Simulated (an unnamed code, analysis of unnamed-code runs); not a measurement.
# Formation energy and levels of the vacancy V_C (site 2) in CaC2 (C2/m)

Charge states of V_C (site 2) in CaC2 (C2/m), set against the band edges. Model: a cell of 24 host atoms with 1 C taken out.

Main program and level: unnamed code; place-levels on PBEsol runs: charge-transition levels and formation energies with image-charge correction and potential alignment at the atomic sites.

In doubt: warnings of the run leave room for a lower electronic state (in some of the runs), so energies may not be the lowest and differences between runs may mislead.

**1. The starting structure**

The cell holds 23 atoms: 8 Ca and 15 C. Cell: a = 8.260 Å, b = 8.591 Å, c = 8.017 Å, α = 59.5°, β = 90.7°, γ = 56.8°. It derives from CaC2 (space group C2/m). Nearest the centre at fractional (0.196, 0.745, 0.304): C17 at 1.26 Å, Ca4 at 2.54 Å, Ca2 at 2.68 Å, Ca3 at 2.68 Å, Ca6 at 2.89 Å, Ca7 at 2.89 Å, C18 at 3.31 Å, C19 at 3.31 Å.

Screening for the image-charge correction: ε∞ = principal values (3.70, 4.21, 4.34), ε0 = principal values (8.41, 9.15, 10.14), from a response run on this crystal (DFPT, PBEsol) at that run's own cell.

The cell's shortest repeat is 7.6 Å.

**2. Charge states**

A transition level is the Fermi level at which two charge states cost the same, so each charge needs its own total energy, at its own relaxed structure.

Each atom starts 0.08 Å or so off its site in a random direction: a symmetric start keeps its symmetry, and would miss off-centre moves and Jahn–Teller distortions. Forces are taken at the zone centre alone. The cell holds 1 electron fewer than the neutral one, with a uniform background that keeps it neutral on the whole. The electron count is odd, so at least one spin is unpaired; this run locks the moment at 1 μB.

The sampling was tested on the host first: at the k-points planned (1x1x1 Gamma-centred) its energy lies 0.048 eV an atom from the dense-mesh value, so the final energies take a denser sampling.

One state's input; the others differ in charge, spin, start and seed, and in occupations where the table says so.

qp1_M1.relax_smeared/input.yaml

```yaml
crystal:
  lattice:
    - [-2.13491246, 3.77765578, 7.02812806]
    - [4.93589596, 0.0, 7.03119033]
    - [7.07080843, 3.77765578, 0.00306227]
  atoms:
    - { symbol: Ca, position: [0.47704726, 0.2763348, 0.02295274] }
    - { symbol: Ca, position: [0.47704726, 0.2763348, 0.52295274] }
    - { symbol: Ca, position: [0.97704726, 0.7763348, 0.02295274] }
    - { symbol: Ca, position: [0.97704726, 0.7763348, 0.52295274] }
    - { symbol: Ca, position: [0.02295274, 0.2236652, 0.47704726] }
    - { symbol: Ca, position: [0.02295274, 0.2236652, 0.97704726] }
    - { symbol: Ca, position: [0.52295274, 0.7236652, 0.47704726] }
    - { symbol: Ca, position: [0.52295274, 0.7236652, 0.97704726] }
    - { symbol: C, position: [0.24256438, 0.3228194, 0.25743562] }
    - { symbol: C, position: [0.24256438, 0.3228194, 0.75743562] }
    - { symbol: C, position: [0.74256438, 0.8228194, 0.25743562] }
    - { symbol: C, position: [0.74256438, 0.8228194, 0.75743562] }
    - { symbol: C, position: [0.25743562, 0.1771806, 0.24256438] }
    - { symbol: C, position: [0.25743562, 0.1771806, 0.74256438] }
    - { symbol: C, position: [0.75743562, 0.6771806, 0.24256438] }
    - { symbol: C, position: [0.75743562, 0.6771806, 0.74256438] }
    - { symbol: C, position: [0.30405385, 0.75492887, 0.19594615] }
    - { symbol: C, position: [0.30405385, 0.75492887, 0.69594615] }
    - { symbol: C, position: [0.80405385, 0.25492887, 0.19594615] }
    - { symbol: C, position: [0.80405385, 0.25492887, 0.69594615] }
    - { symbol: C, position: [0.19594615, 0.74507113, 0.30405385] }
    - { symbol: C, position: [0.19594615, 0.74507113, 0.80405385] }
    - { symbol: C, position: [0.69594615, 0.24507113, 0.30405385] }
    - { symbol: C, position: [0.69594615, 0.24507113, 0.80405385] }
  supercell: [1, 1, 1]
  defects: [{ vacancy: 20 }]
total_charge: 1
basis:
  ecutwfc: 420
  xc_grid: 2
hamiltonian:
  xc: pbesol
kpoints:
  mp_grid: { grid: [1, 1, 1] }
magnetization:
  spin_polarized: true
  initial_magnetization: 1
  spin_locking: { lock_magnetization: hard }
scf:
  occupations: { method: fermi_dirac, width: 0.01 }
  max_iter: 100
output:
  forces: true
  charged_corrections:
    epsilon: [[4.32, 0.0, -0.05], [0.0, 3.7, 0.0], [-0.05, 0.0, 4.23]]
    static_epsilon: [[8.89, 0.0, 0.78], [0.0, 9.15, 0.0], [0.78, 0.0, 9.66]]
relax:
  f_tol: 0.01
  max_steps: 80
  random_displacement: { amplitude: 0.08, seed: 7 }
checkpoint:
  write: "../qp1_M1.relax_smeared.run"
  compress: false
  write_wavefunctions: true
  write_every: 100000
```

On the command line:

```console
$ dft run input.yaml --threads 4 --pin off --max-ram 7536MiB --backend cpu --events-out ev --progress --plain --runs-dir out
```

Defect states can disperse in a cell of this size, so the energy is taken again at a 2×2×2 shifted mesh, on the relaxed structure.

The run of this state that the levels use, under PBEsol:

qp1_M1.point/input.yaml

```yaml
crystal:
  checkpoint: "../qp1_M1.relax_smeared.run"
  host: checkpoint
total_charge: 1
basis:
  ecutwfc: 420
  xc_grid: 2
hamiltonian:
  xc: pbesol
kpoints:
  mp_grid: { grid: [2, 2, 2], shift: [0.5, 0.5, 0.5] }
magnetization:
  spin_polarized: true
  initial_magnetization: 1
  spin_locking: { lock_magnetization: hard }
scf:
  occupations: { method: fermi_dirac, width: 0.01 }
  max_iter: 100
output:
  forces: true
  eigenvalues: true
  charged_corrections:
    epsilon: [[4.32, 0.0, -0.05], [0.0, 3.7, 0.0], [-0.05, 0.0, 4.23]]
    static_epsilon: [[8.89, 0.0, 0.78], [0.0, 9.15, 0.0], [0.78, 0.0, 9.66]]
    defect_position: [0.195946, 0.745071, 0.304054]
  eigenstates: { localisation: true }
  populations: true
  efg: {}
checkpoint:
  read: "../qp1_M1.relax_smeared.run"
  write: "../qp1_M1.point.run"
  compress: false
  write_wavefunctions: false
  write_every: 100000
```

Relaxations under PBEsol at the zone centre alone; times on 4 threads of Intel Xeon 6975P-C (Granite Rapids), shared host:

| charge | moment (μB) | occupations | outcome | steps | largest displacement against the far atoms (Å) | time |
| --- | --- | --- | --- | --- | --- | --- |
| +1 | 1 | fermi-dirac | converged | 6 | 0.21 | 24 s |
| 0 | 0 | fermi-dirac | converged | 9 | 0.20 | 7.4 s |
| 0 | 2 | fermi-dirac | converged | 6 | 0.20 | 8.4 s |

Single points under PBEsol at a 2×2×2 shifted mesh; times on 4 threads of Intel Xeon 6975P-C (Granite Rapids), shared host:

| charge | moment (μB) | occupations | outcome | time |
| --- | --- | --- | --- | --- |
| +1 | 1 | fermi-dirac | converged | 17 s |
| 0 | 0 | fermi-dirac | converged | 4 s |
| 0 | 2 | fermi-dirac | converged | 11 s |

Distances (Å) from the ideal centre to the nearest atoms after relaxation with PBEsol:

| charge | moment (μB) | 1. | 2. | 3. | 4. | 5. | 6. |
| --- | --- | --- | --- | --- | --- | --- | --- |
| 0 | 0 | C 1.31 | Ca 2.61 | Ca 2.62 | Ca 2.72 | Ca 2.86 | Ca 2.86 |
| 0 | 2 | C 1.26 | Ca 2.65 | Ca 2.66 | Ca 2.72 | Ca 2.86 | Ca 2.86 |
| +1 | 1 | C 1.13 | Ca 2.70 | Ca 2.71 | Ca 2.72 | Ca 2.93 | Ca 2.94 |

**3. Levels against the band edges, PBEsol**

A charged cell interacts with its images and the background, and its potential has another zero than the host's. place-levels removes the first by a point-charge model, screened by the static dielectric constant since the ions have relaxed around the charge, and the second by comparing potentials at atoms far from the defect.

The host is a run of the defect-free crystal in the same cutoffs, grids and k-points, so that basis and sampling errors cancel in part in the differences. Its band edges come from a run of the primitive cell that searches the zone for them. The host is run in a cell of 12 atoms on a matching mesh. Chemical potentials are energies per atom of C (diamond), run with the same functional and cutoff. Carbon is taken as diamond, which semilocal functionals can put about 0.1 eV an atom over graphite.

levels.point.yaml

```yaml
host:
  run: host.point.run
  levels_from: { run: edges.point.run }
states: [qp1_M1.point.run, q0.point.run, q0_M2.point.run]
geometry_from:
  qp1_M1.point.run: qp1_M1.relax_smeared.run
  q0.point.run: q0.relax_smeared.run
  q0_M2.point.run: q0_M2.relax_smeared.run
  host.point.run: host.relax.run
chemical_potentials:
  C:
    energy: -246.667945
    dataset: <sha256 of the dataset>
epsilon:
  - [4.32, 0.0, -0.05]
  - [0.0, 3.7, 0.0]
  - [-0.05, 0.0, 4.23]
static_epsilon:
  - [8.89, 0.0, 0.78]
  - [0.0, 9.15, 0.0]
  - [0.78, 0.0, 9.66]
vertical:
  - { from: qp1_M1.point.run, to: qp1_M1.point_neutral.run }
```

On the command line:

```console
$ dft place-levels levels.point.yaml -- --threads 4 --pin off --max-ram 7536MiB
```

The program printed:

```text
[... repeated set-up lines and file paths are left out, and long positions are rounded to six places ...]
(+1/0) 0.854 eV above the valence edge, 1.305 eV under the conduction edge
formation energy of charge +1: +2.225 eV with the Fermi level at the valence edge
formation energy of charge 0: +3.078 eV with the Fermi level at the valence edge
vertical +1 to 0: no energy, since no alignment is typed
  the change from vertical[0].from (qp1_M1.point.run) to vertical[0].to (qp1_M1.point_neutral.run): by its spins about the atoms it stands at 0.306 0.737 0.191, with an rms radius of about 1.6 Å (1.0 0.7 1.0 Å across the planes of the cell's vectors); [...]
  edges by pbesol of host.levels_from (edges.point.run), its mesh sampled to repeats of 29.38 Å (the valence edge +0.084 eV and the conduction edge -0.171 eV from those of the host's own run), gap 2.158 eV; the host is sampled to repeats of 16.03 Å
  the defect's cells are sampled to repeats of 16.03 Å, like sampling
  charge +1: -18050.7939 eV with its correction of +0.039 eV, at epsilon [[8.89, 0, 0.78], [0, 9.15, 0], [0.78, 0, 9.66]], aligned at sites: -0.2740 eV, mean over 12 atomic sites at or beyond 3.78 Å from the host's site at [0.1967, 0.7392, 0.3033] by the [...]
  charge 0: +0.000 eV for its dipole among its images, +0.157 omitted
  charge 0: states[1] (q0.point.run) stands 0.738 eV higher, with a moment of 0.00 μB against 2.00
  states[1] (q0.point.run): levels filled in part (TS 0.007 eV): its energy is of no whole electron's
  of states[0] (qp1_M1.point.run): its alignment with the host at atomic sites is doubtful: the mean over the far sites moves by +0.1586 eV from their farther parts to their nearer, more than 0.05 eV. [...]
  of states[2] (q0_M2.point.run): the far atoms show a dipole or second moment of the defect's charge, for which the correction takes or leaves out 0.157 eV: further moments aren't read, and the relaxed atoms' own pattern can pass for one, so compare a larger [...]
  of states[1] (q0.point.run): the far atoms show a dipole or second moment of the defect's charge, for which the correction takes or leaves out 0.197 eV: further moments aren't read, and the relaxed atoms' own pattern can pass for one, so compare a larger [...]
  of vertical[0].from (qp1_M1.point.run): its displacements don't fall off away from the defect: farther atoms stand 0.041 Å off the host's places. [...]
  vertical[0].to (qp1_M1.point_neutral.run): levels filled in part (TS 0.008 eV): its energy is of no whole electron's
  of vertical[0].to (qp1_M1.point_neutral.run): its displacements don't fall off away from the defect: farther atoms stand 0.041 Å off the host's places. [...]
```

The job ended after 0.14 s (4 threads of Intel Xeon 6975P-C (Granite Rapids), shared host).

Levels between the charges placed, in eV above the valence top:

|  | gap (eV) | (+1/0) |
| --- | --- | --- |
| PBEsol | 2.16 | 0.85 |

Corrections by state:

| charge | moment (μB) | image terms and alignment (eV) | band filling (eV) | ε used | over the lowest of its charge, as the program ranks them, band filling apart (eV) |
| --- | --- | --- | --- | --- | --- |
| +1 | 1.0 | 0.039 | - | principal values (8.41, 9.15, 10.14) | 0.000 |
| 0 | 2.0 | 0.000 | - | - | 0.000 |
| 0 | 0.0 | 0.000 | - | - | 0.738 |

The charged structures listed were also run neutral, and place-levels reads from each pair, by the potential or the spins, how wide the charge is by which they differ; that can be the carrier of either run.

| charge | rms radius (Å) | spread where it is widest against the cell (Å) | wide from (Å) | reading |
| --- | --- | --- | --- | --- |
| +1 | 1.6 | 0.97 | 1.10 | narrow |

The neutral runs of these pairs need not share the spin of the lowest neutral state, and very wide values only mean spread over the cell.

From the program's caveats on the states, each cut to its opening words:

- charge +1 (1 μB): its alignment with the host at atomic sites is doubtful: the mean over the far sites moves by +0.1586 eV from their farther parts to their nearer, more than [...]
- charge +1 (1 μB): the host's ions (past the first shell or, of a walk that freed a part, those that it held) aren't shown at rest: they stand up to 0.131 Å off their sites, 3.36 [...]
- charge +1 (1 μB): its sublattices stand up to 0.0563 Å off the host's, which by the two runs' forces adds about -0.07 eV to its energy against the host's, and moves the band [...]
- charge +1 (1 μB): its displacements don't fall off away from the defect: farther atoms stand 0.041 Å off the host's places
- charge 0 (2 μB): the far atoms show a dipole or second moment of the defect's charge, for which the correction takes or leaves out 0.157 eV: further moments aren't read, and [...]
- charge 0 (2 μB): its sublattices stand up to 0.0736 Å off the host's, which by the two runs' forces adds about -0.05 eV to its energy against the host's, and moves the band [...]
- charge 0: the far atoms show a dipole or second moment of the defect's charge, for which the correction takes or leaves out 0.197 eV: further moments aren't read, and [...]
- charge 0: its sublattices stand up to 0.1072 Å off the host's, which by the two runs' forces adds about -0.07 eV to its energy against the host's, and moves the band [...]

Chemical potentials of the elements' reference phases, run alike. Formation energy by charge state (elemental references; gap 2.16 eV):

| charge | at valence top (eV) | at conduction bottom (eV) | correction included (eV) |
| --- | --- | --- | --- |
| +1 | 2.22 | 4.38 | 0.04 |
| 0 | 3.08 | 3.08 | 0.00 |

| Fermi level (eV) | lowest formation energy (eV) |
| --- | --- |
| 0.00 | 2.22 |
| 0.20 | 2.42 |
| 0.39 | 2.62 |
| 0.59 | 2.81 |
| 0.78 | 3.01 |
| 0.98 | 3.08 |
| 1.18 | 3.08 |
| 1.37 | 3.08 |
| 1.57 | 3.08 |
| 1.77 | 3.08 |
| 1.96 | 3.08 |
| 2.16 | 3.08 |

**4. The same at the relaxations' own k-points**

The relaxations' own energies give the levels at their sampling, for comparison.

levels.relax_mesh.yaml

```yaml
host:
  run: host.relax.run
  levels_from: { run: edges.relax.run }
states: [qp1_M1.relax_smeared.run, q0.relax_smeared.run, q0_M2.relax_smeared.run]
chemical_potentials:
  C:
    energy: -246.667945
    dataset: <sha256 of the dataset>
```

On the command line:

```console
$ dft place-levels levels.relax_mesh.yaml -- --threads 4 --pin off --max-ram 7536MiB
```

The program printed:

```text
(+1/0) 0.785 eV above the valence edge, 1.373 eV under the conduction edge
formation energy of charge +1: +2.183 eV with the Fermi level at the valence edge
formation energy of charge 0: +2.968 eV with the Fermi level at the valence edge
  edges by pbesol of host.levels_from (edges.relax.run), its mesh sampled to repeats of 29.38 Å (the valence edge +0.247 eV and the conduction edge -0.010 eV from those of the host's own run), gap 2.158 eV; the host is sampled to repeats of 7.56 Å
[... the lines on each state left out ...]
```

The job ended after 0.07 s (4 threads).

Levels between neighbouring charges, in eV above the valence top:

|  | gap (eV) | (+1/0) |
| --- | --- | --- |
| the zone centre alone | 2.16 | 0.78 |
| a 2×2×2 shifted mesh | 2.16 | 0.85 |

Going from the zone centre alone to a 2×2×2 shifted mesh moves the levels that carry no band-filling term by up to 0.07 eV and formation energies against the elements by up to 0.11 eV.

**5. Outcome**

| Property | Result |
| --- | --- |
| gap of the host | 2.16 eV (PBEsol) |
| level (plus 1/0) | 0.85 eV above the valence top |
| lowest of the charges placed, just above the valence top (0.02 eV) | +1 |
| lowest of the charges placed, just below the conduction bottom (0.02 eV) | 0 |
| lowest formation energy at mid-gap of the charges run, elemental references | 3.08 eV |

In words: Of the charges placed (0 and +1), the lowest changes at 0.85 eV (+1/0) above the valence top, in a gap of 2.16 eV. Charges above +1 and below 0 were not placed, so these runs say nothing of levels that involve them. States placed: +1 at 1 μB; 0 at 2 μB and 0 μB. Other spin states or structures, where not listed, weren't placed. Going from the zone centre alone to a 2×2×2 shifted mesh moves the levels that carry no band-filling term by up to 0.07 eV and formation energies against the elements by up to 0.11 eV. The program doubts the alignment of potentials for at least one state, a sign that the cell is small. Limits: the images are only 7.6 Å apart; PBEsol makes the gap too small and tends to spread out bound carriers; force components of up to 0.62 eV/Å remain in a run at the final settings.

[Logs are printed without paths, hosts, clocks, repeated set-up lines and the standing remarks that a program may print on its own settings, such as how far it seeks lower states.]

[Hosts, paths, dates, database ids (printed as entryN), source tags and the programs' standing remarks are cut or masked in the printed files.]

[Where a table of states has a column of steps, it counts the stored structures, which are thinned; the runs took as many ionic steps or more.]

[A defect's name tells the site on which it was built; relaxed atoms can leave that site.]

[For some hosts the program warned that the k-mesh of the response run may be too coarse for force constants and the static dielectric constant; such warnings are not shown here.]
